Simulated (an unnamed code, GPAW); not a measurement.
# LiTaO2 (model structure): what the settings do to the optical spectrum

How far do the settings move the optical read-outs of LiTaO2 (model structure)? The cell was made here by substitution or stacking, whether or not such a phase is known. It was built so: All V replaced by Ta in the R-3m structure of LiVO2. The cell is first relaxed with the unnamed code.

Program: GPAW 26.7.0. Level of theory: DFT, LDA, plane-wave PAW (GPAW data sets), scalar-relativistic, RPA, optical limit. Results are calculated unless marked as measured.

Most raw output is cut from this account.

## (1) Starting point

The structure is trigonal, space group R-3m (No. 166). Conventional cell: a = 2.942 Å, b = 2.942 Å, c = 15.321 Å, α = 90.00°, β = 90.00°, γ = 120.00°. Nearest to Ta lie 6 O at 2.05 Å. O has 3 Ta at 2.05 Å and 3 Li at 2.20 Å nearest. Nearest to Li lie 6 O at 2.20 Å. All V replaced by Ta in the R-3m structure of LiVO2. Farther neighbours and most contacts between anions are not listed.

Coordinates:

```cif
data_structure
_symmetry_space_group_name_H-M 'R-3m:H'
_symmetry_Int_Tables_number 166
_cell_length_a 2.9424
_cell_length_b 2.9424
_cell_length_c 15.3207
_cell_angle_alpha 90.000
_cell_angle_beta 90.000
_cell_angle_gamma 120.000
_cell_volume 114.87
loop_
_atom_site_label
_atom_site_type_symbol
_atom_site_symmetry_multiplicity
_atom_site_Wyckoff_symbol
_atom_site_fract_x
_atom_site_fract_y
_atom_site_fract_z
_atom_site_occupancy
Ta1 Ta 3 b 0.66667 0.33333 0.83333 1
O1 O 6 c 0.00000 0.00000 0.75820 1
Li1 Li 3 a 0.00000 0.00000 0.00000 1
```

## (2) Relaxation

Spectra hang on bond lengths, so the cell is first brought to its minimum.

This step: DFT, LDA, plane-wave PAW, default files, scalar-relativistic, relaxation (unnamed code).

The input, input.yaml:

```yaml
crystal:
  lattice:
    - [1.4712053114, 0.8494007809, 5.1068984803]
    - [-1.4712053114, 0.8494007809, 5.1068984803]
    - [0.0, -1.6988015668, 5.1068984794]
  atoms:
    - { symbol: Ta, position: [0.5, 0.5, 0.5] }
    - { symbol: O, position: [0.7582, 0.7582, 0.7582] }
    - { symbol: O, position: [0.2418, 0.2418, 0.2418] }
    - { symbol: Li, position: [0.0, 0.0, 0.0] }
kpoints:
  mp_grid: { grid: [9, 9, 9] }
scf:
  occupations: { method: fermi_dirac, width: 0.05 }
hamiltonian:
  xc: lda
output:
  forces: true
  stress: true
relax:
  f_tol: 0.02
  max_steps: 50
  cell: {}
```

Command:

```
dft run input.yaml --threads 1 --pin off --max-ram 4096MiB --backend cpu --events-out ev --progress --plain --runs-dir out
```

Run time: 15 s. Hardware: 1 thread of Intel Xeon 6975P-C (Granite Rapids), shared host; peak memory 0.42 GiB.

The steps of the relaxation:

```
step  energy less that of the first step (eV)  largest force component (eV/Å)  pressure (GPa)  volume (Å³)
   1                                   0.0000                          3.4840           13.08        38.29
   2                                  -0.7423                          0.6917           -3.42        37.69
   3                                  -0.5996                          1.2334            5.72        34.86
   4                                  -0.8039                          0.1515           -0.17        36.38
   5                                  -0.8067                          0.0189            0.04        36.21
   6                                  -0.8066                          0.0004           -0.01        36.24
  7*                                  -0.8013                          0.0014           -0.25        36.24
   8                                  -0.8016                          0.0057           -0.06        36.22
   9                                  -0.8016                          0.0002            0.00        36.21
 10*                                  -0.8015                          0.0001            0.00        36.21
```

Relaxation steps marked * repeat the geometry before them on a plane-wave basis chosen anew for their cell, so energy and pressure can jump there. Relaxation step 3 was tried and not accepted.

The run keeps the 12 symmetry operations that it works with, so distortions that break them were not tested.

```
conventional cell, symmetrised  before   after  change
                         a (Å)   2.942   2.816  -4.3 %
                         b (Å)   2.942   2.816  -4.3 %
                         c (Å)  15.321  15.814  +3.2 %
              volume (Å³/atom)    9.57    9.05  -5.4 %
```

The atoms that moved most (Å, as changes of fractional coordinates times the final cell):

```
atom     dx     dy      dz  length
  O3  0.000  0.000   0.199   0.199
  O2  0.000  0.000  -0.199   0.199
```

The relaxed structure:

```xyz
4
Lattice="1.4082 0.8130 5.2713 -1.4082 0.8130 5.2713 0.0000 -1.6261 5.2713" Properties=species:S:1:pos:R:3 pbc="T T T"
Ta    0.0000    0.0000    7.9070
O     0.0000    0.0000   11.7909
O     0.0000    0.0000    4.0232
Li    0.0000    0.0000    0.0000
```

The relaxation ends with a largest force component of 9.4e-5 eV/Å and a pressure of 0.00 GPa.

## (3) Ground state

First the ground state: is it a metal or has it a gap?

This step: DFT, LDA, plane-wave PAW (GPAW data sets), scalar-relativistic, ground state (GPAW 26.7.0).

The input, gs.py:

```python
from ase import Atoms
from ase.dft.bandgap import bandgap
from gpaw import GPAW, PW, FermiDirac

atoms = Atoms(['Ta', 'O', 'O', 'Li'],
              cell=[[1.408218600197, 0.813035386029, 5.271343371289],
                    [-1.408218600197, 0.813035386029, 5.271343371289],
                    [0.000000000000, -1.626070777676, 5.271343370422]],
              scaled_positions=[[0.500000000000, 0.500000000000, 0.500000000000],
                                [0.745595575700, 0.745595575700, 0.745595575700],
                                [0.254404424300, 0.254404424300, 0.254404424300],
                                [0.000000000000, 0.000000000000, 0.000000000000]],
              pbc=[True, True, True])
atoms.calc = GPAW(mode=PW(500), xc='LDA', kpts={'size': (9, 9, 9), 'gamma': True},
                  occupations=FermiDirac(0.05), maxiter=150, txt='gs.txt')
print('energy (eV)', atoms.get_potential_energy())
print('Fermi level (eV)', atoms.calc.get_fermi_level())
print('valence electrons', atoms.calc.get_number_of_electrons())
print('gap (eV)', bandgap(atoms.calc, output=None)[0])
print('direct gap (eV)', bandgap(atoms.calc, direct=True, output=None)[0])
atoms.calc.write('gs.gpw')
```

Command:

```
OMP_NUM_THREADS=1 python gs.py
```

Read-outs, printed or worked out from the files:

```
energy       : -33.28 eV
Fermi energy : 9.999 eV
electrons    : 26
```

There are states at the Fermi level within the smearing, so the occupations stay smeared and the carriers get a Drude term.

## (4) Bands for the response

At the fixed density, many empty bands are solved on the mesh of the response, since the spectrum sums over them.

This step: DFT, LDA, plane-wave PAW (GPAW data sets), scalar-relativistic, bands at fixed density (GPAW 26.7.0).

The input, nscf.py:

```python
from ase.dft.bandgap import bandgap
from gpaw import GPAW, FermiDirac

calc = GPAW('gs.gpw').fixed_density(kpts={'size': (14, 14, 14), 'gamma': True}, nbands=39, convergence={'bands': 33},
                                    occupations=FermiDirac(0.05), txt='nscf.txt')
print('gap (eV)', bandgap(calc, output=None)[0])
print('direct gap (eV)', bandgap(calc, direct=True, output=None)[0])
print('top band over the Fermi level (eV)', min(calc.get_eigenvalues(kpt=k)[32] for k in range(len(calc.get_ibz_k_points()))) - calc.get_fermi_level())
calc.write('full.gpw', mode='all')
```

Command:

```
OMP_NUM_THREADS=1 python nscf.py
```

## (5) Dielectric function, RPA

Local fields let the induced charge screen the field inside the cell, which as a rule lowers ε, most along directions where the density is uneven.

This step: DFT, LDA, plane-wave PAW (GPAW data sets), scalar-relativistic, RPA, optical limit (GPAW 26.7.0).

The input, df.py:

```python
from gpaw.response.df import DielectricFunction

df = DielectricFunction('full.gpw', frequencies={'type': 'nonlinear', 'domega0': 0.03, 'omega2': 8},
                        ecut=80,
                        eta=0.15,
                        nbands=33,
                        rate=0.2,
                        txt='df.txt')
for direction in ['x', 'z']:
    df.get_dielectric_function(xc='RPA', direction=direction, filename=f'df_{direction}.csv')
```

Command:

```
OMP_NUM_THREADS=1 python df.py
```

The Im ε has structure finer than the step of the table below, so its rows give means over 0.5 eV, whole bins alone (the curve runs from 0.619 to 15.0 eV). Peaks (eV: height): E ∥ x 8.70: 7.05; E ∥ z 10.66: 5.54, 13.17: 5.36.

Sum at mesh points, not converged in k. The Im ε by photon energy; means over each step:

```
photon energy (eV)  E ∥ x  E ∥ z
               1.0   29.2   1.55
               1.5   11.6  0.528
               2.0   3.38  0.217
               2.5   2.12  0.152
               3.0   1.21  0.113
               3.5  0.942  0.136
               4.0   1.73  0.418
               4.5   1.89  0.938
               5.0   1.52  0.825
               5.5   1.50  0.803
               6.0   1.69  0.740
               6.5   2.15  0.762
               7.0   3.31  0.908
               7.5   4.24  0.929
               8.0   5.76   1.13
               8.5   6.76   1.45
               9.0   6.85   2.05
               9.5   6.67   2.96
              10.0   5.90   3.90
              10.5   4.93   5.15
              11.0   3.27   5.26
              11.5   2.28   5.02
              12.0   1.78   4.55
              12.5   1.75   4.45
              13.0   1.43   5.18
              13.5   1.11   4.79
              14.0   1.11   3.11
              14.5   1.17   2.43
```

## (6) Broadening, 0.5 eV

The broadening is typed; it stands in for lifetimes and for the finite mesh, and it sets peak heights.

The input, df.py:

```python
from gpaw.response.df import DielectricFunction

df = DielectricFunction('full.gpw', frequencies={'type': 'nonlinear', 'domega0': 0.03, 'omega2': 8},
                        ecut=80,
                        eta=0.5,
                        nbands=33,
                        rate=0.2,
                        txt='df.txt')
for direction in ['x']:
    df.get_dielectric_function(xc='RPA', direction=direction, filename=f'df_{direction}.csv')
```

Command:

```
OMP_NUM_THREADS=1 python df.py
```

The runs together. Table of Im ε by photon energy; read off at these points:

```
photon energy (eV)  base run  broadening, 0.5 eV
              1.00      26.0                26.3
              1.50      12.7                12.5
              2.00      3.14                5.89
              2.50      2.28                3.35
              3.00      1.20                2.20
              3.50     0.843                1.76
              4.00      1.92                1.88
              4.50      1.90                1.94
              5.00      1.49                1.82
              5.50      1.50                1.83
              6.00      1.68                2.04
              6.50      2.12                2.51
              7.00      3.41                3.28
              7.50      4.07                4.13
              8.00      5.86                5.12
              8.50      6.81                5.81
              8.70      7.05                5.94
              9.00      6.71                5.99
              9.50      6.67                5.81
             10.00      5.81                5.26
             10.50      5.00                4.43
             11.00      3.25                3.37
             11.50      2.29                2.56
             12.00      1.73                2.08
             12.50      1.75                1.84
             13.00      1.45                1.58
             13.50      1.10                1.36
             14.00      1.10                1.30
             14.50      1.13                1.33
```

The Im ε (base run) has a distinct peak at 8.70 eV. 

## (7) Carrier damping, 0.01 eV

The carriers' scattering rate is a typed number in the Drude term.

df.py: that of step 6 with these lines changed.

```diff
@@ -4,5 +4,5 @@
                         ecut=80,
-                        eta=0.5,
+                        eta=0.15,
                         nbands=33,
-                        rate=0.2,
+                        rate=0.01,
                         txt='df.txt')
```

Command:

```
OMP_NUM_THREADS=1 python df.py
```

The runs together. Table of Im ε by photon energy; read off at these points:

```
photon energy (eV)  base run  carrier damping, 0.01 eV
              1.00      26.0                      23.5
              1.50      12.7                      12.0
              2.00      3.14                      2.81
              2.50      2.28                      2.11
              3.00      1.20                      1.10
              3.50     0.843                     0.781
              4.00      1.92                      1.88
              4.50      1.90                      1.87
              5.00      1.49                      1.47
              5.50      1.50                      1.49
              6.00      1.68                      1.66
              6.50      2.12                      2.11
              7.00      3.41                      3.41
              7.50      4.07                      4.06
              8.00      5.86                      5.86
              8.50      6.81                      6.81
              8.70      7.05                      7.04
              9.00      6.71                      6.71
              9.50      6.67                      6.66
             10.00      5.81                      5.81
             10.50      5.00                      4.99
             11.00      3.25                      3.25
             11.50      2.29                      2.28
             12.00      1.73                      1.73
             12.50      1.75                      1.74
             13.00      1.45                      1.44
             13.50      1.10                      1.10
             14.00      1.10                      1.10
             14.50      1.13                      1.13
```

The Im ε (base run) has a distinct peak at 8.70 eV. 

## (8) ALDA kernel

The adiabatic LDA kernel adds short-range exchange and correlation to the response; in crystals it binds no excitons.

This step: DFT, LDA, plane-wave PAW (GPAW data sets), scalar-relativistic, linear-response TDDFT with the ALDA kernel, optical limit (GPAW 26.7.0).

The input, df.py:

```python
from gpaw.response.df import DielectricFunction

df = DielectricFunction('full.gpw', frequencies={'type': 'nonlinear', 'domega0': 0.03, 'omega2': 8},
                        ecut=80,
                        eta=0.15,
                        nbands=33,
                        rate=0.2,
                        txt='df.txt')
for direction in ['x']:
    df.get_dielectric_function(xc='ALDA', direction=direction, filename=f'df_{direction}.csv')
```

Command:

```
OMP_NUM_THREADS=1 python df.py
```

The runs together. Table of Im ε by photon energy; read off at these points:

```
photon energy (eV)  base run  ALDA kernel
              1.00      26.0         26.0
              1.50      12.7         12.7
              2.00      3.14         3.14
              2.50      2.28         2.27
              3.00      1.20         1.19
              3.50     0.843        0.843
              4.00      1.92         1.97
              4.50      1.90         1.92
              5.00      1.49         1.51
              5.50      1.50         1.52
              6.00      1.68         1.70
              6.50      2.12         2.15
              7.00      3.41         3.46
              7.50      4.07         4.12
              8.00      5.86         5.98
              8.50      6.81         6.93
              8.70      7.05         7.13
              9.00      6.71         6.79
              9.50      6.67         6.73
             10.00      5.81         5.86
             10.50      5.00         5.02
             11.00      3.25         3.25
             11.50      2.29         2.29
             12.00      1.73         1.75
             12.50      1.75         1.75
             13.00      1.45         1.44
             13.50      1.10         1.10
             14.00      1.10         1.11
             14.50      1.13         1.16
```

The Im ε (base run) has a distinct peak at 8.70 eV. 

## (9) Results

What this shows: The carriers' damping of 0.2 eV is typed, not computed; it shapes the response at the lowest energies. The run has no spin polarisation; magnetic order or correlation, untested here, could change the spectrum. Spin-orbit coupling is left out although heavy atoms are present. In this version of GPAW the matrix elements of the optical limit are incomplete, which can lower ε − 1 by up to a tenth where first-row anions or d states rule, and shift it by more in d metals. GPAW's carrier term has the form −ωp²/(ω + i·rate)², which damps like twice the rate and fails at low energy, so the curves leave the lowest energies out. In the base run the sum runs over mesh points 0.19 Å⁻¹ apart with no interpolation, so peaks are partly noise of the mesh, and the Drude plasma energy, a sum over the Fermi surface, isn't converged.

[Machine, clock and banner lines and Python warnings are left out of the logs.]

[Logs are printed without paths, hosts, clocks, repeated set-up lines and the standing remarks that a program may print on its own settings, such as how far it seeks lower states.]

[Hosts, paths, dates, database ids (printed as entryN), source tags and the programs' standing remarks are cut or masked in the printed files.]
